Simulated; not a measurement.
## Na_Al (0) in a 72-atom cell of AlN (P6_3mc)

Aim: the structure, spin and electronic states of Na_Al in AlN (P6_3mc) with charge 0. The model is a cell of 72 host atoms with 1 Al taken out and 1 Na put in.

Main program and level: unnamed code; plane-wave PAW DFT, r2SCAN; relaxation and single points of a defect supercell.

### Step 1. The starting structure

The cell holds 72 atoms: 35 Al, 36 N and 1 Na. Its edges and angles: a = 9.320 Å, b = 9.320 Å, c = 9.956 Å, α = 90.0°, β = 90.0°, γ = 120.0°. It derives from AlN (space group P6_3mc). Nearest the centre at fractional (0.444, 0.556, 0.500): Na34 at 0.00 Å, N11 at 1.89 Å, N43 at 1.89 Å, N35 at 1.89 Å, N40 at 1.90 Å, Al9 at 3.07 Å, Al13 at 3.07 Å, Al41 at 3.07 Å.

Structure file:

```xyz
72
Lattice="9.3196 0.0000 0.0000 -4.6598 8.0710 0.0000 0.0000 0.0000 9.9565" Properties=species:S:1:pos:R:3 pbc="T T T"
Al    1.5533    0.8968    2.4852
Al    0.0000    1.7936    4.9743
N     1.5533    0.8968    4.3848
N     0.0000    1.7936    1.8957
Al    1.5533    0.8968    7.4634
Al    0.0000    1.7936    9.9525
N     1.5533    0.8968    9.3631
N     0.0000    1.7936    6.8739
Al    0.0000    3.5871    2.4852
Al   -1.5533    4.4839    4.9743
N     0.0000    3.5871    4.3848
N    -1.5533    4.4839    1.8957
Al    0.0000    3.5871    7.4634
Al   -1.5533    4.4839    9.9525
N     0.0000    3.5871    9.3631
N    -1.5533    4.4839    6.8739
Al   -1.5533    6.2774    2.4852
Al   -3.1065    7.1742    4.9743
N    -1.5533    6.2774    4.3848
N    -3.1065    7.1742    1.8957
Al   -1.5533    6.2774    7.4634
Al   -3.1065    7.1742    9.9525
N    -1.5533    6.2774    9.3631
N    -3.1065    7.1742    6.8739
Al    4.6598    0.8968    2.4852
Al    3.1065    1.7936    4.9743
N     4.6598    0.8968    4.3848
N     3.1065    1.7936    1.8957
Al    4.6598    0.8968    7.4634
Al    3.1065    1.7936    9.9525
N     4.6598    0.8968    9.3631
N     3.1065    1.7936    6.8739
Al    3.1065    3.5871    2.4852
Na    1.5533    4.4839    4.9743
N     3.1065    3.5871    4.3848
N     1.5533    4.4839    1.8957
Al    3.1065    3.5871    7.4634
Al    1.5533    4.4839    9.9525
N     3.1065    3.5871    9.3631
N     1.5533    4.4839    6.8739
Al    1.5533    6.2774    2.4852
Al    0.0000    7.1742    4.9743
N     1.5533    6.2774    4.3848
N     0.0000    7.1742    1.8957
Al    1.5533    6.2774    7.4634
Al    0.0000    7.1742    9.9525
N     1.5533    6.2774    9.3631
N     0.0000    7.1742    6.8739
Al    7.7663    0.8968    2.4852
Al    6.2130    1.7936    4.9743
N     7.7663    0.8968    4.3848
N     6.2130    1.7936    1.8957
Al    7.7663    0.8968    7.4634
Al    6.2130    1.7936    9.9525
N     7.7663    0.8968    9.3631
N     6.2130    1.7936    6.8739
Al    6.2130    3.5871    2.4852
Al    4.6598    4.4839    4.9743
N     6.2130    3.5871    4.3848
N     4.6598    4.4839    1.8957
Al    6.2130    3.5871    7.4634
Al    4.6598    4.4839    9.9525
N     6.2130    3.5871    9.3631
N     4.6598    4.4839    6.8739
Al    4.6598    6.2774    2.4852
Al    3.1065    7.1742    4.9743
N     4.6598    6.2774    4.3848
N     3.1065    7.1742    1.8957
Al    4.6598    6.2774    7.4634
Al    3.1065    7.1742    9.9525
N     4.6598    6.2774    9.3631
N     3.1065    7.1742    6.8739
```

Screening for the image-charge correction: ε∞ = (4.49, 4.49, 4.72), ε0 = (8.15, 8.15, 9.65), computed on the host (DFPT, PBEsol, on the r2SCAN cell), and a cell off the functional's own equilibrium shifts the ionic part.

The cell's shortest repeat is 9.3 Å.

The total moment is held at 2 μB.

### Step 2. Geometry, r2SCAN

Each atom starts 0.05 Å or so off its site in a random direction: a symmetric start keeps its symmetry, and would miss off-centre moves and Jahn–Teller distortions. Forces are taken at one point at (¼, ¼, ¼). The moment is locked at 2 μB to get this spin state; other moments, where tried, are runs of their own.

q0_M2.relax/input.yaml reads:

```yaml
crystal:
  lattice:
    - [9.31956554, 9.0e-08, 0.0]
    - [-4.65978284, 8.07098046, 0.0]
    - [0.0, 0.0, 9.95647772]
  atoms:
    - { symbol: Al, position: [0.22222222, 0.11111111, 0.24960167] }
    - { symbol: Al, position: [0.11111111, 0.22222222, 0.49960167] }
    - { symbol: "N", position: [0.22222222, 0.11111111, 0.44039833] }
    - { symbol: "N", position: [0.11111111, 0.22222222, 0.19039833] }
    - { symbol: Al, position: [0.22222222, 0.11111111, 0.74960167] }
    - { symbol: Al, position: [0.11111111, 0.22222222, 0.99960167] }
    - { symbol: "N", position: [0.22222222, 0.11111111, 0.94039833] }
    - { symbol: "N", position: [0.11111111, 0.22222222, 0.69039833] }
    - { symbol: Al, position: [0.22222222, 0.44444444, 0.24960167] }
    - { symbol: Al, position: [0.11111111, 0.55555556, 0.49960167] }
    - { symbol: "N", position: [0.22222222, 0.44444444, 0.44039833] }
    - { symbol: "N", position: [0.11111111, 0.55555556, 0.19039833] }
    - { symbol: Al, position: [0.22222222, 0.44444444, 0.74960167] }
    - { symbol: Al, position: [0.11111111, 0.55555556, 0.99960167] }
    - { symbol: "N", position: [0.22222222, 0.44444444, 0.94039833] }
    - { symbol: "N", position: [0.11111111, 0.55555556, 0.69039833] }
    - { symbol: Al, position: [0.22222222, 0.77777778, 0.24960167] }
    - { symbol: Al, position: [0.11111111, 0.88888889, 0.49960167] }
    - { symbol: "N", position: [0.22222222, 0.77777778, 0.44039833] }
    - { symbol: "N", position: [0.11111111, 0.88888889, 0.19039833] }
    - { symbol: Al, position: [0.22222222, 0.77777778, 0.74960167] }
    - { symbol: Al, position: [0.11111111, 0.88888889, 0.99960167] }
    - { symbol: "N", position: [0.22222222, 0.77777778, 0.94039833] }
    - { symbol: "N", position: [0.11111111, 0.88888889, 0.69039833] }
    - { symbol: Al, position: [0.55555556, 0.11111111, 0.24960167] }
    - { symbol: Al, position: [0.44444444, 0.22222222, 0.49960167] }
    - { symbol: "N", position: [0.55555556, 0.11111111, 0.44039833] }
    - { symbol: "N", position: [0.44444444, 0.22222222, 0.19039833] }
    - { symbol: Al, position: [0.55555556, 0.11111111, 0.74960167] }
    - { symbol: Al, position: [0.44444444, 0.22222222, 0.99960167] }
    - { symbol: "N", position: [0.55555556, 0.11111111, 0.94039833] }
    - { symbol: "N", position: [0.44444444, 0.22222222, 0.69039833] }
    - { symbol: Al, position: [0.55555556, 0.44444444, 0.24960167] }
    - { symbol: Na, position: [0.44444444, 0.55555556, 0.49960167] }
    - { symbol: "N", position: [0.55555556, 0.44444444, 0.44039833] }
    - { symbol: "N", position: [0.44444444, 0.55555556, 0.19039833] }
    - { symbol: Al, position: [0.55555556, 0.44444444, 0.74960167] }
    - { symbol: Al, position: [0.44444444, 0.55555556, 0.99960167] }
    - { symbol: "N", position: [0.55555556, 0.44444444, 0.94039833] }
    - { symbol: "N", position: [0.44444444, 0.55555556, 0.69039833] }
    - { symbol: Al, position: [0.55555556, 0.77777778, 0.24960167] }
    - { symbol: Al, position: [0.44444444, 0.88888889, 0.49960167] }
    - { symbol: "N", position: [0.55555556, 0.77777778, 0.44039833] }
    - { symbol: "N", position: [0.44444444, 0.88888889, 0.19039833] }
    - { symbol: Al, position: [0.55555556, 0.77777778, 0.74960167] }
    - { symbol: Al, position: [0.44444444, 0.88888889, 0.99960167] }
    - { symbol: "N", position: [0.55555556, 0.77777778, 0.94039833] }
    - { symbol: "N", position: [0.44444444, 0.88888889, 0.69039833] }
    - { symbol: Al, position: [0.88888889, 0.11111111, 0.24960167] }
    - { symbol: Al, position: [0.77777778, 0.22222222, 0.49960167] }
    - { symbol: "N", position: [0.88888889, 0.11111111, 0.44039833] }
    - { symbol: "N", position: [0.77777778, 0.22222222, 0.19039833] }
    - { symbol: Al, position: [0.88888889, 0.11111111, 0.74960167] }
    - { symbol: Al, position: [0.77777778, 0.22222222, 0.99960167] }
    - { symbol: "N", position: [0.88888889, 0.11111111, 0.94039833] }
    - { symbol: "N", position: [0.77777778, 0.22222222, 0.69039833] }
    - { symbol: Al, position: [0.88888889, 0.44444444, 0.24960167] }
    - { symbol: Al, position: [0.77777778, 0.55555556, 0.49960167] }
    - { symbol: "N", position: [0.88888889, 0.44444444, 0.44039833] }
    - { symbol: "N", position: [0.77777778, 0.55555556, 0.19039833] }
    - { symbol: Al, position: [0.88888889, 0.44444444, 0.74960167] }
    - { symbol: Al, position: [0.77777778, 0.55555556, 0.99960167] }
    - { symbol: "N", position: [0.88888889, 0.44444444, 0.94039833] }
    - { symbol: "N", position: [0.77777778, 0.55555556, 0.69039833] }
    - { symbol: Al, position: [0.88888889, 0.77777778, 0.24960167] }
    - { symbol: Al, position: [0.77777778, 0.88888889, 0.49960167] }
    - { symbol: "N", position: [0.88888889, 0.77777778, 0.44039833] }
    - { symbol: "N", position: [0.77777778, 0.88888889, 0.19039833] }
    - { symbol: Al, position: [0.88888889, 0.77777778, 0.74960167] }
    - { symbol: Al, position: [0.77777778, 0.88888889, 0.99960167] }
    - { symbol: "N", position: [0.88888889, 0.77777778, 0.94039833] }
    - { symbol: "N", position: [0.77777778, 0.88888889, 0.69039833] }
  host:
    repeats: [3, 3, 2]
    atoms:
      - { symbol: Al, position: [0.66666667, 0.33333333, 0.49920333] }
      - { symbol: Al, position: [0.33333333, 0.66666667, 0.99920333] }
      - { symbol: "N", position: [0.66666667, 0.33333333, 0.88079667] }
      - { symbol: "N", position: [0.33333333, 0.66666667, 0.38079667] }
basis:
  ecutwfc: 500
  xc_grid: 2
hamiltonian:
  xc: r2scan
  pseudopotentials: { kind: paw, paw: { folder: soft_1 } }
kpoints:
  mp_grid: { grid: [1, 1, 1], shift: [0.25, 0.25, 0.25] }
magnetization:
  spin_polarized: true
  initial_magnetization: 2
  spin_locking: { lock_magnetization: hard }
scf:
  occupations: { method: fixed }
  max_iter: 60
output:
  forces: true
  charged_corrections:
    epsilon: [4.49, 4.49, 4.72]
    static_epsilon: [8.15, 8.15, 9.65]
    defect_position: [0.444444, 0.555556, 0.499602]
relax:
  f_tol: 0.02
  max_steps: 80
  random_displacement: { amplitude: 0.05, seed: 2941 }
checkpoint:
  write: "../q0_M2.relax.run"
  compress: false
  write_wavefunctions: true
  write_every: 100000
```

Started as:

```console
dft run input.yaml --threads 4 --pin off --max-ram 15073MiB --backend cpu --events-out ev --progress --plain --runs-dir out
```

Numbers of over 12 decimals in the logs are rounded to 6 here.

Output:

```text
[... repeated set-up lines and file paths are left out, and long positions are rounded to six places ...]
Warning: This run holds its total moment fixed (magnetization.spin_locking.lock_magnetization: hard) and mixes its density by anderson or broyden (scf.mixing.algorithm, typed or taken by auto). [...]
Engine: dft, aarch64-unknown-linux-gnu
Pseudopotentials: kind: paw
Pseudopotential: Al, paw, valence charge 3, recommended cutoff 500 eV (meta_gga), soft_1/Al.paw
Pseudopotential: N, paw, valence charge 5, recommended cutoff 500 eV (meta_gga), soft_1/N.paw
Pseudopotential: Na, paw, valence charge 9, recommended cutoff 500 eV (meta_gga), soft_1/Na.paw
Functional definition: r2SCAN
  parameter k0 = 0.174
  parameter k1 = 0.065
  parameter a1 = 4.9479
  exchange = r2scan_x(k0 = k0, k1 = k1, a1 = a1)
  correlation = r2scan_c
Crystal: 72 atoms, lattice volume = 748.907 Å³
Basis set: ecut = 500 eV, 18913 PW (Γ), exchange–correlation on 144×144×150 points (8 copies of the dense FFT grid, shifted against one another)
Bands: 220, of which v1, the nominal top of the filled ones, is band 147 counted from 1 (146 counted from 0)
Symmetry: 1 space group operations
k-points: 1
Non-local potential: Al, projectors of the file, l = 0: 2, l = 1: 2, l = 2: 1
Non-local potential: N, projectors of the file, l = 0: 2, l = 1: 2, l = 2: 1
Non-local potential: Na, projectors of the file, l = 0: 3, l = 1: 2, l = 2: 1
PAW form: soft (Blöchl's): semilocal exchange-correlation on the pseudo side does not see the compensation charge
PAW frozen core: Al, regenerated for the run's functional (the file was generated under x = pbe(κ = 0.804, μ = 0.219515), c = pbe(β = 0.066725))
PAW frozen core: N, regenerated for the run's functional (the file was generated under x = pbe(κ = 0.804, μ = 0.219515), c = pbe(β = 0.066725))
PAW frozen core: Na, regenerated for the run's functional (the file was generated under x = pbe(κ = 0.804, μ = 0.219515), c = pbe(β = 0.066725))
PAW one-centre angular grid: Al, 302 points (default); XC on 160 Gauss nodes
PAW one-centre angular grid: N, 302 points (default); XC on 160 Gauss nodes
PAW one-centre angular grid: Na, 302 points (default); XC on 317 of its mesh's 2451 points in the sphere
Initial density: superposition of atomic densities (chi_scale 0.1, normalization cell, long waves kept (reshape's long-wave potential 0.22 eV rms))
Starting moments: Σ|m| = 2 μB on 72 of 72 sites
Initial wavefunctions: pseudopotential atomic-orbital guess
Functional: x = r2scan, c = r2scan; τ floored in thin density (d = 2e-4 eV/Å³)
SCF iter   1: F=—  HF=-34400.136767 eV  |F-HF|=—  |Δ(HF+E_count)|=         —  Δρ=6.83e-2 (↑6.83e-2 ↓6.65e-2)  dr2=1.80e2  dr2_τ=4.76e0  dr2_m=1.62e-1  M=2.000 μB ∫|m|=2.003 μB  β_m=1.20  ethr=3.10e-3  ⟨swp⟩=5.0  Hψ=1378  notcnv=0  defer=134
preconditioner: auto → Resta (q_TF=auto, 2.335 Å⁻¹)  ε∞=3.3  [insulator: Δε(μ)=0.060 eV  Ē_g=15.082 eV  n_scr=156 (ndim 8)  ℏωp=22.9 eV  f_vac=0.000  ε∞_Penn≈3.3]
spin=Collinear: Resta preconditioning applied to the charge; magnetization (m = ρ↑ − ρ↓) channel mixes plain (no charge-response kernel on spin).
SCF iter   2: F=—  HF=-34365.847525 eV  |F-HF|=—  |Δ(HF+E_count)|=    3.43e1  Δρ=3.86e-2 (↑3.52e-2 ↓3.86e-2)  dr2=4.64e1  dr2_τ=5.08e-1  dr2_m=6.98e-1  M=2.000 μB ∫|m|=2.424 μB  β_m=1.20  ethr=3.10e-3  ⟨swp⟩=3.0  Hψ=767  notcnv=0  defer=140  κ⁻¹=1.0e0(r=1)
SCF iter   3: F=—  HF=-34361.280437 eV  |F-HF|=—  |Δ(HF+E_count)|=    4.57e0  Δρ=2.00e-2 (↑2.00e-2 ↓1.92e-2)  dr2=8.94e0  dr2_τ=1.15e-1  dr2_m=1.29e-1  M=2.000 μB ∫|m|=2.422 μB  β_m=1.20  ethr=3.10e-3  ⟨swp⟩=2.5  Hψ=681  notcnv=0  defer=138  κ⁻¹=1.4e-1(r=2)
SCF iter   4: F=—  HF=-34362.185986 eV  |F-HF|=—  |Δ(HF+E_count)|=   9.06e-1  Δρ=1.31e-2 (↑1.29e-2 ↓1.31e-2)  dr2=2.62e0  dr2_τ=4.46e-2  dr2_m=3.76e-2  M=2.000 μB ∫|m|=2.347 μB  β_m=1.20  ethr=3.04e-3  ⟨swp⟩=3.0  Hψ=679  notcnv=0  defer=141  κ⁻¹=2.0e-2(r=3)
SCF iter   5: F=—  HF=-34362.506559 eV  |F-HF|=—  |Δ(HF+E_count)|=   3.21e-1  Δρ=1.09e-2 (↑7.54e-3 ↓1.09e-2)  dr2=1.91e0  dr2_τ=2.13e-2  dr2_m=8.27e-2  M=2.000 μB ∫|m|=2.327 μB  β_m=1.20  ethr=8.92e-4  ⟨swp⟩=2.0  Hψ=492  notcnv=0  defer=142  κ⁻¹=4.9e-3(r=4)
SCF iter   6: F=—  HF=-34362.481254 eV  |F-HF|=—  |Δ(HF+E_count)|=   2.53e-2  Δρ=8.22e-3 (↑6.59e-3 ↓8.22e-3)  dr2=1.27e0  dr2_τ=1.14e-2  dr2_m=2.28e-2  M=2.000 μB ∫|m|=2.310 μB  β_m=1.20  ethr=6.49e-4  ⟨swp⟩=2.0  Hψ=313  notcnv=0  defer=141  κ⁻¹=1.5e-3(r=5)
SCF iter   7: F=—  HF=-34362.542699 eV  |F-HF|=—  |Δ(HF+E_count)|=   6.14e-2  Δρ=9.90e-3 (↑3.29e-3 ↓9.90e-3)  dr2=1.23e0  dr2_τ=2.54e-2  dr2_m=1.65e-1  M=2.000 μB ∫|m|=2.341 μB  β_m=1.20  ethr=4.33e-4  ⟨swp⟩=2.5  Hψ=551  notcnv=0  defer=142  κ⁻¹=2.6e-4(r=6)
SCF iter   8: F=—  HF=-34362.540673 eV  |F-HF|=—  |Δ(HF+E_count)|=   2.03e-3  Δρ=2.79e-3 (↑1.07e-3 ↓2.79e-3)  dr2=1.00e-1  dr2_τ=1.92e-3  dr2_m=1.36e-2  M=2.000 μB ∫|m|=2.309 μB  β_m=1.20  ethr=4.19e-4  ⟨swp⟩=2.0  Hψ=681  notcnv=0  defer=142  κ⁻¹=1.1e-4(r=7)
SCF iter   9: F=—  HF=-34362.544179 eV  |F-HF|=—  |Δ(HF+E_count)|=   3.51e-3  Δρ=8.64e-4 (↑6.35e-4 ↓8.64e-4)  dr2=1.03e-2  dr2_τ=2.13e-4  dr2_m=7.34e-4  M=2.000 μB ∫|m|=2.306 μB  β_m=1.20  ethr=3.40e-5  ⟨swp⟩=2.5  Hψ=553  notcnv=0  defer=142  κ⁻¹=3.9e-5(r=8)
[...]
relax step   4: F+E_penalty+E_count = -34367.11812111 eV  Δ(F+E_penalty+E_count) = -7.630e-2 eV  max|allowed force component| = 1.576e-1 eV/Å  Δτ_max = 0.0779 Å  (13 SCF iters, dr2 threshold 2.38e-5 eV, accepted)
relax step   5: F+E_penalty+E_count = -34367.11433026 eV  Δ(F+E_penalty+E_count) = +3.791e-3 eV  max|allowed force component| = 2.156e-1 eV/Å  Δτ_max = 0.0285 Å  (14 SCF iters, dr2 threshold 1.55e-6 eV, rejected (line search))
relax step   6: F+E_penalty+E_count = -34367.12716097 eV  Δ(F+E_penalty+E_count) = -9.040e-3 eV  max|allowed force component| = 4.833e-2 eV/Å  Δτ_max = 0.0142 Å  (15 SCF iters, accepted)
[...]
relax step   7: F+E_penalty+E_count = -34367.12844981 eV  Δ(F+E_penalty+E_count) = -1.289e-3 eV  max|allowed force component| = 1.195e-2 eV/Å  Δτ_max = 0.0082 Å  (14 SCF iters, accepted)
NSCF: frozen V_eff on 1 k-points
the band table was solved once a step of the walk had ended and its energy, with any forces and stress, was formed, with the checks that follow a solve (2375 applications of the Hamiltonian). They found nothing against the state; [...]
iter 1 solved again at ethr=1.43e-12 eV; its pass at ethr=3.10e-3 eV (dr2=4.21e-9 eV) is discarded
SCF iter   1: F=—  HF=-34367.128450 eV  |F-HF|=—  |Δ(HF+E_count)|=         —  Δρ=5.19e-7 (↑4.18e-7 ↓5.19e-7)  dr2=4.22e-9  dr2_τ=1.00e-10  dr2_m=2.88e-10  M=2.000 μB ∫|m|=2.285 μB  β_m=1.20  ethr=1.43e-12  ⟨swp⟩=2.0  Hψ=1510  notcnv=0
SCF iter   2: F=-34367.128450 eV  HF=-34367.128450 eV  |F-HF|=1.67e-10  |Δ(HF+E_count)|=   1.02e-9  Δρ=3.42e-7 (↑2.75e-7 ↓3.42e-7)  dr2=2.63e-9  dr2_τ=2.83e-11  dr2_m=4.59e-11  M=2.000 μB ∫|m|=2.285 μB  ethr=1.43e-12  ⟨swp⟩=2.0  Hψ=742  notcnv=0
SCF 8 converged in 2 iterations: F = -34367.128450 eV  dr2 = 2.63e-9
NSCF: frozen V_eff on 1 k-points
the band table was solved once a step of the walk had ended and its energy, with any forces and stress, was formed, with the checks that follow a solve (1565 applications of the Hamiltonian). They found nothing against the state; [...]
SCF converged after 2 iterations
Stability not checked: this state was not tested for a lower state beside it, because the mixer in use, unlike msr1, does not test its closes by its own steps (another_mixer; see scf.mixing.algorithm and scf.lower_state_search)
Magnetization: 2.0000 μB (148.0000 up, 146.0000 down)
Absolute magnetization: 2.2891 μB (∫|ρ↑−ρ↓|, with the PAW one-centre terms)
Spin contamination: 0.0152 ħ² per cell (⟨S²⟩ above its minimum at these occupations)
Per-site moments (μB) at R_I (Å): [(1.8232098566229188e-5, 0.775007), (-0.000614772, 0.753848), (0.00540406, 0.775494), [... 69 left out ...]
Free energy (F): -34367.128450 eV
Harris-Foulkes:  -34367.128450 eV  (|F-HF|=1.67e-10)
Internal energy: -34367.128450 eV  (E = F + TS)
E sigma→0 (E₀):  -34367.128450 eV
Fermi energy:    7.228898 (↑ 6.735819, ↓ 7.228898) eV
--- Per-component energies (eV) ---
  E_band       = 210.594092
  E_kinetic    = 5773.301711
  E_local      = -9054.070904  (includes V_loc(G=0)·N_el)
  E_nonlocal   = 1847.204065
  E_hartree    = 3337.656934
  E_xc         = -3466.750566
  E_vxc        = -4264.921699  (∫ρ·V_xc dr)
  E_paw        = -21603.696246  (= ΣΔE_a)
  E_vpaw       = -995.804903  (= ΣTr[D̂ρ^β])
  E_aug_tail   = 0.000269  (compensation charges beyond the density's cutoff)
  E_vtau       = 229.571720  (kinetic-family band-sum trace: ∫τ·v_τ [+ j·A + Jᵃ·Aᵃ] dr)
  E_ewald      = -11197.579328
  E_core_change = -3.194384  (= ΣΔE_core)
  E_smearing   = -0.000000  (= −TS)
  E_closure    = 0.000000  (closes the sum)
  Σ components = -34367.128450   (vs F -34367.128450, Δ=0.00e0)
--- Forces (eV/Å), atoms counted from 1 ---
  atom   1  Al     0.00123558    -0.00040869    -0.00145256
  atom   2  Al     0.00043317     0.00118675     0.00093570
  [... 6 atoms left out ...]
  atom   9  Al    -0.00777327    -0.00473038     0.00320775
  [... 1 atom left out ...]
  atom  11  N      0.00001265    -0.00462459     0.00043414
  [... 1 atom left out ...]
  atom  13  Al     0.00676329     0.00283855    -0.00079986
  [... 20 atoms left out ...]
  atom  34  Na    -0.00602010     0.00168539    -0.00175038
  atom  35  N      0.00078631    -0.00487180     0.00280940
  [... 1 atom left out ...]
  atom  37  Al    -0.00187069     0.00378936    -0.00468138
  [... 2 atoms left out ...]
  atom  40  N     -0.00180238    -0.00238601    -0.00152183
  atom  41  Al    -0.00039014     0.01188147     0.00508846
  [... 1 atom left out ...]
  atom  43  N      0.00038325    -0.00361526     0.00006710
  [... 1 atom left out ...]
  atom  45  Al     0.00397230    -0.00823687    -0.00076674
  [... 27 atoms left out ...]
  max |Σ_I F_I| component: 8.87e-3 eV/Å
--- Band table (eV) ---
  k-point 0 ↑: bands = ["-44.4469", "-14.9845", "-14.9549", "-14.9458", [... 212 left out ...] "17.9044", "17.9529", "18.0472", "18.2452"]
  k-point 0 ↓: bands = ["-44.4154", "-14.9282", "-14.9134", "-14.9061", [... 212 left out ...] "17.9561", "17.9989", "18.0840", "18.2786"]
--- Relaxed structure (7 steps of the walk, 6 accepted, 0 SCFs on fresh bases) ---
  F+E_penalty+E_count = -34367.12844981 eV   max|allowed force component| = 1.195e-2 eV/Å
  atoms:
    - { symbol: Al, position: [0.222077, 0.111217, 0.248625] }
    - { symbol: Al, position: [0.108205, 0.219561, 0.500210] }
    [... 6 atoms left out ...]
    - { symbol: Al, position: [0.218411, 0.442390, 0.246622] }
    [... 1 atom left out ...]
    - { symbol: N, position: [0.189184, 0.427882, 0.431637] }
    [... 1 atom left out ...]
    - { symbol: Al, position: [0.219240, 0.443283, 0.751766] }
    [... 20 atoms left out ...]
    - { symbol: Na, position: [0.445422, 0.554746, 0.493170] }
    - { symbol: N, position: [0.573495, 0.426715, 0.430120] }
    [... 1 atom left out ...]
    - { symbol: Al, position: [0.556714, 0.443373, 0.752547] }
    [... 2 atoms left out ...]
    - { symbol: N, position: [0.444487, 0.555867, 0.715161] }
    - { symbol: Al, position: [0.557573, 0.781494, 0.246427] }
    [... 1 atom left out ...]
    - { symbol: N, position: [0.572376, 0.811111, 0.431697] }
    [... 1 atom left out ...]
    - { symbol: Al, position: [0.556891, 0.780952, 0.751864] }
    [... 27 atoms left out ...]
```

The job ended after 5.2 min (4 threads of Arm Neoverse V1, shared host; peak memory 2.7 GiB; 20 min of CPU time).

(Continued in part 2 of 2.)

[Logs are printed without paths, hosts, clocks, repeated set-up lines and the standing remarks that a program may print on its own settings, such as how far it seeks lower states.]

[Hosts, paths, dates, database ids (printed as entryN), source tags and the programs' standing remarks are cut or masked in the printed files.]

[A defect's name tells the site on which it was built; relaxed atoms can leave that site.]

[For some hosts the program warned that the k-mesh of the response run may be too coarse for force constants and the static dielectric constant; such warnings are not shown here.]
